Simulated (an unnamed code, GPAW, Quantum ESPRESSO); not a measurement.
# The (210) face of bcc Be (24-atom slab): surface electronic structure

Wanted: the bands by layer, the work function or ionisation potential, and valence spectra of the (210) face of bcc Be (24-atom slab).

Calculated with the unnamed code, Quantum ESPRESSO 7.5 and GPAW 26.7.0; DFT, LDA, plane-wave PAW, default files, scalar-relativistic, in the first sound run; inputs show where later runs differ.

This is not the structure that Be takes at ambient pressure and room temperature (hexagonal, No. 194); it is a model or a phase of other conditions.

## (1) The structure

The structure is cubic, space group Im-3m (No. 229). The conventional cell has a = 2.506 Å, b = 2.506 Å, c = 2.506 Å, α = 90.00°, β = 90.00°, γ = 90.00°. Nearest to Be lie 8 Be at 2.17 Å.

## (2) The crystal that the slab is cut from

The crystal itself, as given and without relaxation, is the reference for what the surface changes.

The input, input.yaml:

```yaml
crystal:
  lattice:
    - [-1.2531209513, 1.2531209513, 1.2531209513]
    - [1.2531209513, -1.2531209513, 1.2531209513]
    - [1.2531209513, 1.2531209513, -1.2531209513]
  atoms:
    - { symbol: Be, position: [0.0, 0.0, 0.0] }
kpoints:
  mp_grid: { grid: [22, 22, 22] }
scf:
  occupations: { method: fermi_dirac, width: 0.05 }
  n_extra_bands: 12
hamiltonian:
  xc: lda
  pseudopotentials: { kind: paw }
output:
  forces: true
  stress: true
  efg: { contact_densities: true }
  dos:
    projected: true
    de: 0.05
    e_range: [-30, 12]
    nscf_kmesh: { grid: [30, 30, 30] }
```

Command:

```sh
$ dft run input.yaml --threads 4 --pin off --max-ram 12288MiB --backend cpu --events-out ev --progress --plain --runs-dir out
```

Numbers of over 12 decimals in the logs are rounded to 6 here.

What it wrote:

```text
scf.n_extra_bands = 12 over 1 filled bands (N_el = 2.0): the run solves 13 bands
Engine: dft, aarch64-unknown-linux-gnu
Pseudopotentials: kind: paw
Pseudopotential: Be, paw, valence charge 2, recommended cutoff 420 eV (normal), Be.paw
Functional definition: SPW92
  exchange = slater_x
  correlation = pw_c
Crystal: 1 atoms, lattice volume = 7.871 Å³
Basis set: ecut = 420 eV, 141 PW (Γ)
Bands: 13, of which v1, the nominal top of the filled ones, is band 1 counted from 1 (0 counted from 0)
Symmetry: 48 space group operations
Space group: Im-3m (ITA 229), of the structure as read, at distance tolerance 2.0e-5 Å
k-points: 328 of 10648
Non-local potential: Be, projectors of the file, l = 0: 2, l = 1: 2, l = 2: 1
PAW form: soft (Blöchl's): semilocal exchange-correlation on the pseudo side does not see the compensation charge
PAW frozen core: Be, regenerated for the run's functional, and the local potential with it (the file was generated under x = pbe(κ = 0.804, μ = 0.219515), c = pbe(β = 0.066725))
PAW one-centre angular grid: Be, 110 points (default); XC on 64 Gauss nodes
Initial density: superposition of atomic densities (neutral atoms: chi_scale 0, normalization atom), corrected by the library's trained network
Initial wavefunctions: pseudopotential atomic-orbital guess
Functional: x = slater, c = lda
SCF iter   1: F=—  HF=-88.128592 eV  |F-HF|=—  |Δ(HF+E_count)|=         —  Δρ=2.19e-3  dr2=2.44e-4  ethr=1.77e-3  ⟨swp⟩=4.0  Hψ=20899  notcnv=0  defer=744
preconditioner: auto → none  [metal: Δε(μ)=0.036 eV  Ē_g=39.997 eV  σ=0.050 eV  W_gap=0.17  n_scr=0 (ndim 8)  ℏωp=18.7 eV  f_vac=0.000  D(μ)=0.16/eV (n_scr^D=0)]
SCF iter   2: F=—  HF=-88.128488 eV  |F-HF|=—  |Δ(HF+E_count)|=   1.03e-4  Δρ=1.07e-3  dr2=5.81e-5  ethr=1.22e-5  ⟨swp⟩=1.0  Hψ=6888  notcnv=0  defer=1231
SCF iter   3: F=—  HF=-88.128454 eV  |F-HF|=—  |Δ(HF+E_count)|=   3.40e-5  Δρ=8.36e-6  dr2=3.39e-9  ethr=2.90e-6  ⟨swp⟩=1.0  Hψ=2481  notcnv=0  defer=1230
iter 4 did not close the SCF: its close was put off for the readings that it lacked (scf_convergence_deferred on its scf_iter line)
SCF iter   4: F=-88.128454 eV  HF=-88.128454 eV  |F-HF|=1.76e-10  |Δ(HF+E_count)|=   5.99e-9  Δρ=1.43e-6  dr2=2.81e-11  ethr=1.70e-10  ⟨swp⟩=2.0  Hψ=2809  notcnv=0  defer=1230
iter 5 did not close the SCF: its close was put off for the readings that it lacked (scf_convergence_deferred on its scf_iter line)
SCF iter   5: F=-88.128454 eV  HF=-88.128454 eV  |F-HF|=4.55e-13  |Δ(HF+E_count)|=  1.73e-10  Δρ=5.07e-8  dr2=8.10e-14  ethr=1.40e-12  ⟨swp⟩=2.0  Hψ=2817  notcnv=0  defer=1230
SCF iter   6: F=-88.128454 eV  HF=-88.128454 eV  |F-HF|=0.00e0  |Δ(HF+E_count)|=  4.12e-13  Δρ=1.06e-8  dr2=3.14e-15  ethr=1.00e-12  ⟨swp⟩=5.4  Hψ=18473  notcnv=0
SCF 1 converged in 6 iterations: F = -88.128454 eV  dr2 = 3.14e-15
  greatest PAW one-centre occupation: 0.344 electrons in one spin orbital (limit 2), on the Be atom at site 0 (counted from 0), in its partial waves of l = 0
NSCF: frozen V_eff on 752 k-points
SCF converged after 6 iterations
Free energy (F): -88.128454 eV
Harris-Foulkes:  -88.128454 eV  (|F-HF|=0.00e0)
Internal energy: -88.127130 eV  (E = F + TS)
E sigma→0 (E₀):  -88.127792 eV
Entropy (-TS):   -0.001324 eV (-1.324 meV/atom)
Fermi energy:    8.797196 eV
--- Per-component energies (eV) ---
  E_band       = 5.999127
  E_kinetic    = 21.387521
  E_local      = 2.585503  (includes V_loc(G=0)·N_el)
  E_nonlocal   = 4.499564
  E_hartree    = 0.016354
  E_xc         = -19.714043
  E_vxc        = -20.956095  (∫ρ·V_xc dr)
  E_paw        = -55.113789  (= ΣΔE_a)
  E_vpaw       = -1.550073  (= ΣTr[D̂ρ^β])
  E_aug_tail   = -0.000001  (compensation charges beyond the density's cutoff)
  E_ewald      = -41.818526
  E_core_change = 0.030287  (= ΣΔE_core)
  E_smearing   = -0.001324  (= −TS)
  E_closure    = 0.000000  (closes the sum)
  Σ components = -88.128454   (vs F -88.128454, Δ=0.00e0)
--- Forces (eV/Å), atoms counted from 1 ---
  atom   1  Be     0.00000000     0.00000000    -0.00000000
  max |Σ_I F_I| component: 9.95e-34 eV/Å
--- Stress (GPa, compression-positive) ---
       -6.521911      -0.000000      -0.000000
        0.000000      -6.521911       0.000000
        0.000000       0.000000      -6.521911
  P = ⅓ Tr σ = -6.5219 GPa (-65.219 kbar)
--- PAW observables at the nuclei: V_zz in 10²¹ V/m², potentials from the cell's mean, atoms counted from 1 ---
  atom   1  Be V_zz =    -0.000000   η = 0.0000   by run symmetry: forbidden
            electrostatic potential = -242.597669 V   contact ρ = 232.030551 e/Å³
--- Band table (eV; the first three rows and the last of 328) ---
  k-point 0: bands = [-3.2549, 27.8030, 27.8030, 27.8030, 39.5334, ... 8 higher]
  k-point 1: bands = [-3.1836, 27.4657, 27.5172, 27.7226, 38.5613, ... 8 higher]
  k-point 2: bands = [-2.9697, 26.4259, 26.7780, 27.4848, 36.6441, ... 8 higher]
  k-point 327: bands = [12.6903, 12.6903, 12.6903, 18.7742, 18.7742, ... 8 higher]
```

Wall time 1.7 s (4 threads of Arm Neoverse V1, shared host); peak memory 0.28 GiB; 5.3 s of CPU time.

Reading the cycles: dr2 is the Hartree energy of the density residual (eV), the measure of convergence; HF is the Harris–Foulkes estimate of the energy, which meets the free energy F at convergence.

Numbers from this step:

```yaml
free_energy: -88.1285 eV
energy_at_zero_smearing: -88.1278 eV
smearing_term_ts: 0.001324 eV
fermi_energy: 8.797 eV
symmetry_operations: 48
pressure: -6.522 GPa
zero_of_energy: Fermi level
share_of_occupied_states_in_no_projected_shell: 0.3843 of the occupied states in the window
dos_at_the_fermi_level: 0.1155 states/eV/cell
```

The spectra weight each projected shell by its atomic cross section (Dirac–Hartree–Slater) and angular factor, for linear light with the analyser at 54.7° from the polarisation. Broadening, on top of any smearing of the DOS itself: a Gaussian of 0.1 eV and a Lorentzian of 0.2 eV plus 0.03 times the binding energy (full widths), Fermi edge at 300 K. Curves are cut 10 eV under the photon energy, above any shell that the free atom's threshold puts out of reach, or at the lower edge of the window: 11.2 eV at 21.2 eV, 13.6 eV at 60 eV, 13.6 eV at 600 eV, 13.6 eV at 1486.7 eV and 13.6 eV at 9251.7 eV. Dipole terms alone, which is rough above 3 keV; no background, satellites or final-state effects.

How the area divides among the shells (%):

```tsv
shell	21.2 eV	60 eV	600 eV	1486.7 eV	9251.7 eV
Be 2s	70.6	90.3	98.9	99.5	99.9
Be 2p*	29.4	9.7	1.1	0.5	0.1
```

Cross sections used, in Mb an electron:

```tsv
shell	21.2 eV	60 eV	600 eV	1486.7 eV	9251.7 eV
Be 2s	0.70	0.15	6.4e-4	4.6e-5	1.4e-7
Be 2p*	0.45	0.026	1.2e-5	3.4e-7	1.8e-10
```

At this lattice the functional leaves a pressure of -6.5 GPa, which narrows the bands against the functional's own equilibrium. At the Fermi level the DOS is 0.12 states/eV a cell.

## (3) Relaxing the atoms

System of this step: Be. The cell holds 24 atoms: 24 Be. Cell: a = 2.506 Å, b = 5.604 Å, c = 26.889 Å, α = 90.0°, β = 90.0°, γ = 90.0°. It derives from Be. How the cell was made: stoichiometric; both faces alike. Regions: L1, 1 atom (1 Be); L2, 1 atom (1 Be); L3, 1 atom (1 Be); mid, 6 atoms (6 Be); rest, 15 atoms (15 Be). Vacuum lies along c.

Levels and vacuum steps follow bond lengths, so the atoms are relaxed first. 10 atoms are held to stand for the bulk.

The input, input.yaml:

```yaml
crystal:
  lattice:
    - [2.5062419026, 0.0, 0.0]
    - [0.0, 5.6041272623, 0.0]
    - [0.0, 0.0, 26.8894927032]
  atoms:
    - { symbol: Be, position: [1.0, 0.716666667, 0.739675267] }
    - { symbol: Be, position: [0.5, 0.416666667, 0.71883394] }
    - { symbol: Be, position: [1.0, 0.116666667, 0.697992612] }
    - { symbol: Be, position: [0.5, 0.816666667, 0.677151285] }
    - { symbol: Be, position: [1.0, 0.516666667, 0.656309957] }
    - { symbol: Be, position: [0.5, 0.216666667, 0.635468629] }
    - { symbol: Be, position: [1.0, 0.916666667, 0.614627302] }
    - { symbol: Be, position: [0.5, 0.616666667, 0.593785974] }
    - { symbol: Be, position: [1.0, 0.316666667, 0.572944647] }
    - { symbol: Be, position: [0.5, 0.016666667, 0.552103319] }
    - { symbol: Be, position: [1.0, 0.716666667, 0.531261991] }
    - { symbol: Be, position: [0.5, 0.416666667, 0.510420664] }
    - { symbol: Be, position: [1.0, 0.116666667, 0.489579336] }
    - { symbol: Be, position: [0.5, 0.816666667, 0.468738009] }
    - { symbol: Be, position: [1.0, 0.516666667, 0.447896681] }
    - { symbol: Be, position: [0.5, 0.216666667, 0.427055353] }
    - { symbol: Be, position: [1.0, 0.916666667, 0.406214026] }
    - { symbol: Be, position: [0.5, 0.616666667, 0.385372698] }
    - { symbol: Be, position: [1.0, 0.316666667, 0.364531371] }
    - { symbol: Be, position: [0.5, 0.016666667, 0.343690043] }
    - { symbol: Be, position: [1.0, 0.716666667, 0.322848715] }
    - { symbol: Be, position: [0.5, 0.416666667, 0.302007388] }
    - { symbol: Be, position: [1.0, 0.116666667, 0.28116606] }
    - { symbol: Be, position: [0.5, 0.816666667, 0.260324733] }
kpoints:
  mp_grid: { grid: [12, 6, 1] }
scf:
  occupations: { method: fermi_dirac, width: 0.05 }
  n_extra_bands: 18
hamiltonian:
  xc: lda
  pseudopotentials: { kind: paw }
output:
  forces: true
  write_potential: true
  volumetric_format: []
relax:
  f_tol: 0.03
  max_steps: 45
  constraints: [{ sites: [7, 8, 9, 10, 11, 12, 13, 14, 15, 16] }]
```

What it wrote:

```text
[...]
Crystal: 24 atoms, lattice volume = 377.671 Å³
Basis set: ecut = 420 eV, 7399 PW (Γ)
Bands: 42, of which v1, the nominal top of the filled ones, is band 24 counted from 1 (23 counted from 0)
Symmetry: 4 space group operations
[...]
k-points: 28 of 72
[...]
SCF iter   1: F=—  HF=-2112.069486 eV  |F-HF|=—  |Δ(HF+E_count)|=         —  Δρ=2.89e-3  dr2=1.35e-1  ethr=1.77e-3  ⟨swp⟩=12.5  Hψ=10304  notcnv=0  defer=113
[...]
SCF iter   6: F=-2112.054106 eV  HF=-2112.054106 eV  |F-HF|=6.73e-8  |Δ(HF+E_count)|=   1.29e-6  Δρ=6.44e-6  dr2=4.52e-7  ethr=7.78e-9  ⟨swp⟩=10.1  Hψ=9105  notcnv=0
SCF 1 converged in 6 iterations: F = -2112.054106 eV  dr2 = 4.52e-7
[...]
relax step   1: F+E_penalty+E_count = -2112.05410573 eV  Δ(F+E_penalty+E_count) = +0.000e0 eV  max|allowed force component| = 7.407e-1 eV/Å  Δτ_max = 0.0000 Å  (6 SCF iters, dr2 threshold 2.25e-5 eV, accepted)
[...]
iter 1 solved again at ethr=2.67e-4 eV; its pass at ethr=3.10e-3 eV (dr2=1.28e-1 eV) is discarded
[...]
SCF iter   5: F=-2112.215428 eV  HF=-2112.215439 eV  |F-HF|=1.11e-5  |Δ(HF+E_count)|=   3.99e-5  Δρ=5.94e-5  dr2=3.08e-5  ethr=7.14e-8  ⟨swp⟩=12.5  Hψ=10466  notcnv=0
SCF 2 converged in 5 iterations: F = -2112.215428 eV  dr2 = 3.08e-5
  Residual-converged pass: ⟨swp⟩=1.1  Hψ=1290  notcnv=0  max |occ|·‖R‖ = 6.9e-9 eV (tolerance 1.0e-8 eV)  dr2=3.08e-5  dr2_onsite=7.40e-8  max |Δocc| = 1.3e-10
[...]
relax step   2: F+E_penalty+E_count = -2112.21542754 eV  Δ(F+E_penalty+E_count) = -1.613e-1 eV  max|allowed force component| = 2.588e-1 eV/Å  Δτ_max = 0.1504 Å  (5 SCF iters, dr2 threshold 3.43e-5 eV, accepted)
SCF iter   1: F=—  HF=-2112.259500 eV  |F-HF|=—  |Δ(HF+E_count)|=         —  Δρ=2.39e-3  dr2=7.40e-2  ethr=1.69e-3  ⟨swp⟩=5.7  Hψ=4225  notcnv=0  defer=200
[...]
SCF iter   7: F=-2112.246949 eV  HF=-2112.246949 eV  |F-HF|=2.36e-7  |Δ(HF+E_count)|=   1.48e-6  Δρ=7.46e-6  dr2=5.72e-7  ethr=8.72e-9  ⟨swp⟩=12.5  Hψ=8758  notcnv=0
SCF 3 converged in 7 iterations: F = -2112.246949 eV  dr2 = 5.72e-7
[...]
relax step   3: F+E_penalty+E_count = -2112.24694861 eV  Δ(F+E_penalty+E_count) = -3.152e-2 eV  max|allowed force component| = 3.067e-2 eV/Å  Δτ_max = 0.0952 Å  (7 SCF iters, dr2 threshold 4.19e-6 eV, accepted)
SCF iter   1: F=—  HF=-2112.247753 eV  |F-HF|=—  |Δ(HF+E_count)|=         —  Δρ=2.63e-4  dr2=9.70e-4  ethr=1.30e-5  ⟨swp⟩=3.1  Hψ=2943  notcnv=0  defer=234
[...]
SCF iter   6: F=-2112.247508 eV  HF=-2112.247508 eV  |F-HF|=1.38e-8  |Δ(HF+E_count)|=   7.85e-8  Δρ=1.66e-6  dr2=2.71e-8  ethr=2.08e-10  ⟨swp⟩=11.1  Hψ=7764  notcnv=0
SCF 4 converged in 6 iterations: F = -2112.247508 eV  dr2 = 2.71e-8
[...]
relax step   4: F+E_penalty+E_count = -2112.24750834 eV  Δ(F+E_penalty+E_count) = -5.597e-4 eV  max|allowed force component| = 5.913e-3 eV/Å  Δτ_max = 0.0074 Å  (6 SCF iters, accepted)
NSCF: frozen V_eff on 28 k-points
the band table was solved once a step of the walk had ended and its energy, with any forces and stress, was formed, with the checks that follow a solve (9153 applications of the Hamiltonian). They found nothing against the state; the energy, forces and stress were not computed again (output.eigenvalues in the input reference)
WARN: The output density's exchange-correlation potential varies sharply where the density is thin. Do not read a vacuum level from v_tot or v_xc, or from such a field of the output density. On a cell that repeats whose density bears no net charge and no dipole along the vacuum's axis use v_es (v_loc + v_h of the components); under efield.dipole_correction with no amplitude use v_es + v_field, which holds any externa [...]
SCF converged after 6 iterations
Free energy (F): -2112.247508 eV
[...]
Internal energy: -2112.237270 eV  (E = F + TS)
E sigma→0 (E₀):  -2112.242389 eV
Entropy (-TS):   -0.010238 eV (-0.427 meV/atom)
Fermi energy:    1.797719 eV
[...]
--- Forces (eV/Å), atoms counted from 1 ---
  atom   1  Be     0.00000000     0.00246011     0.00251495
  atom   2  Be     0.00000000    -0.00403764     0.00587075
  atom   3  Be     0.00000000     0.00178734    -0.00047060
  atom   4  Be     0.00000000     0.00410725    -0.00513615
  atom   5  Be     0.00000000    -0.00428559     0.00465756
  atom   6  Be     0.00000000    -0.00231177    -0.00438454
  atom   7  Be     0.00000000    -0.00018300    -0.00591333
  atom   8  Be     0.00000000    -0.03723549    -0.17946058
  atom   9  Be     0.00000000    -0.04200235    -0.03959732
  atom  10  Be     0.00000000     0.00251720    -0.08458231
  atom  11  Be     0.00000000     0.02057567     0.07845871
  atom  12  Be     0.00000000     0.01939739    -0.01094536
  atom  13  Be     0.00000000    -0.01939739     0.01094536
  atom  14  Be     0.00000000    -0.02057567    -0.07845871
  atom  15  Be     0.00000000    -0.00251720     0.08458231
  atom  16  Be     0.00000000     0.04200235     0.03959732
  atom  17  Be     0.00000000     0.03723549     0.17946058
  atom  18  Be     0.00000000     0.00018300     0.00591333
  atom  19  Be     0.00000000     0.00231177     0.00438454
  atom  20  Be     0.00000000     0.00428559    -0.00465756
  atom  21  Be     0.00000000    -0.00410725     0.00513615
  atom  22  Be     0.00000000    -0.00178734     0.00047060
  atom  23  Be     0.00000000     0.00403764    -0.00587075
  atom  24  Be     0.00000000    -0.00246011    -0.00251495
  max |Σ_I F_I| component: 5.38e-17 eV/Å
--- Band table (eV; the first three rows and the last of 28) ---
  k-point 0: bands = [... 20 lower, -0.2086, 0.2348, 1.0762, 2.3396, 3.2032, 4.0169, 4.5222, 4.7680, ... 14 higher]
  k-point 1: bands = [... 20 lower, -0.1340, 0.1991, 1.1238, 2.1570, 3.1191, 3.8393, 3.9445, 4.0242, ... 14 higher]
  k-point 2: bands = [... 20 lower, -0.0676, 0.3687, 0.9082, 1.5285, 2.5654, 3.0588, 3.1600, 3.7960, ... 14 higher]
  k-point 27: bands = [... 20 lower, 0.3925, 0.3925, 1.9655, 1.9655, 2.7906, 2.7906, 3.2359, 3.2359, ... 14 higher]
--- Relaxed structure (4 steps of the walk, 4 accepted, 0 SCFs on fresh bases) ---
  F+E_penalty+E_count = -2112.24750834 eV   max|allowed force component| = 5.913e-3 eV/Å
  atoms:
    - { symbol: Be, position: [1.0, 0.701061, 0.731402] }
    - { symbol: Be, position: [0.5, 0.405059, 0.718307] }
    - { symbol: Be, position: [1.0, 0.096748, 0.697191] }
    - { symbol: Be, position: [0.5, 0.804582, 0.673539] }
    - { symbol: Be, position: [1.0, 0.505212, 0.654113] }
    - { symbol: Be, position: [0.5, 0.205645, 0.634041] }
    - { symbol: Be, position: [1.0, 0.912502, 0.613349] }
    - { symbol: Be, position: [0.5, 0.616666667, 0.593786] }
    - { symbol: Be, position: [1.0, 0.316667, 0.572945] }
    - { symbol: Be, position: [0.5, 0.016667, 0.552103] }
    - { symbol: Be, position: [1.0, 0.716667, 0.531262] }
    - { symbol: Be, position: [0.5, 0.416666667, 0.510421] }
    - { symbol: Be, position: [1.0, 0.116667, 0.489579] }
    - { symbol: Be, position: [0.5, 0.816667, 0.468738] }
    - { symbol: Be, position: [1.0, 0.516667, 0.447897] }
    - { symbol: Be, position: [0.5, 0.216667, 0.427055] }
    - { symbol: Be, position: [1.0, 0.916667, 0.406214] }
    - { symbol: Be, position: [0.5, 0.620831, 0.386651] }
    - { symbol: Be, position: [1.0, 0.327689, 0.365959] }
    - { symbol: Be, position: [0.5, 0.028122, 0.345887] }
    - { symbol: Be, position: [1.0, 0.728752, 0.326461] }
    - { symbol: Be, position: [0.5, 0.436585, 0.302809] }
    - { symbol: Be, position: [1.0, 0.128274, 0.281693] }
    - { symbol: Be, position: [0.5, 0.832272, 0.268598] }
```

It took 38 s on 4 threads; peak memory 1 GiB; 2.5 min of CPU time.

Relaxation path:

```tsv
step	energy less that of the first step (eV)	largest force component (eV/Å)
1	0.0000	0.7407
2	-0.1613	0.2588
3	-0.1928	0.0307
4	-0.1934	0.0059
```

Forces are held to the 4 operations that the run works with; a distortion that breaks them can't arise in this run.

The atoms that moved most (Å):

```tsv
atom	dx	dy	dz	length
Be1	0.000	-0.087	-0.222	0.239
Be24	0.000	0.087	0.222	0.239
Be4	0.000	-0.068	-0.097	0.118
Be21	0.000	0.068	0.097	0.118
Be3	0.000	-0.112	-0.022	0.114
Be22	0.000	0.112	0.022	0.114
Be5	0.000	-0.064	-0.059	0.087
Be20	0.000	0.064	0.059	0.087
```

Final coordinates:

```cif
data_structure
_symmetry_space_group_name_H-M 'P 1'
_symmetry_Int_Tables_number 1
_cell_length_a 2.5062
_cell_length_b 5.6041
_cell_length_c 26.8895
_cell_angle_alpha 90.000
_cell_angle_beta 90.000
_cell_angle_gamma 90.000
_cell_volume 377.67
loop_
_atom_site_label
_atom_site_type_symbol
_atom_site_fract_x
_atom_site_fract_y
_atom_site_fract_z
_atom_site_occupancy
Be1 Be 0.00000 0.70106 0.73140 1
Be2 Be 0.50000 0.40506 0.71831 1
Be3 Be 0.00000 0.09675 0.69719 1
Be4 Be 0.50000 0.80458 0.67354 1
Be5 Be 0.00000 0.50521 0.65411 1
Be6 Be 0.50000 0.20564 0.63404 1
Be7 Be 0.00000 0.91250 0.61335 1
Be8 Be 0.50000 0.61667 0.59379 1
Be9 Be 0.00000 0.31667 0.57294 1
Be10 Be 0.50000 0.01667 0.55210 1
Be11 Be 0.00000 0.71667 0.53126 1
Be12 Be 0.50000 0.41667 0.51042 1
Be13 Be 0.00000 0.11667 0.48958 1
Be14 Be 0.50000 0.81667 0.46874 1
Be15 Be 0.00000 0.51667 0.44790 1
Be16 Be 0.50000 0.21667 0.42706 1
Be17 Be 0.00000 0.91667 0.40621 1
Be18 Be 0.50000 0.62083 0.38665 1
Be19 Be 0.00000 0.32769 0.36596 1
Be20 Be 0.50000 0.02812 0.34589 1
Be21 Be 0.00000 0.72875 0.32646 1
Be22 Be 0.50000 0.43659 0.30281 1
Be23 Be 0.00000 0.12827 0.28169 1
Be24 Be 0.50000 0.83227 0.26860 1
```

Numbers from this step:

* free energy: -2112.2475 eV
* energy at zero smearing: -2112.2424 eV
* smearing term TS: 0.01024 eV
* Fermi energy: 1.798 eV
* symmetry operations: 4
* work function, upper face: 4.784 eV
* work function, lower face: 4.784 eV

The relaxation ends 8.1 meV an atom lower, with a largest force component of 0.0059 eV/Å on the free atoms.

[end of part 1 of 7]

[Logs are printed without paths, hosts, clocks, repeated set-up lines and the standing remarks that a program may print on its own settings, such as how far it seeks lower states.]

[Hosts, paths, dates, database ids (printed as entryN), source tags and the programs' standing remarks are cut or masked in the printed files.]

[Maps of the electrostatic potential energy from the unnamed code leave out the sawtooth potential of an applied field or a dipole correction, so their vacuum need not be flat; work functions include it.]
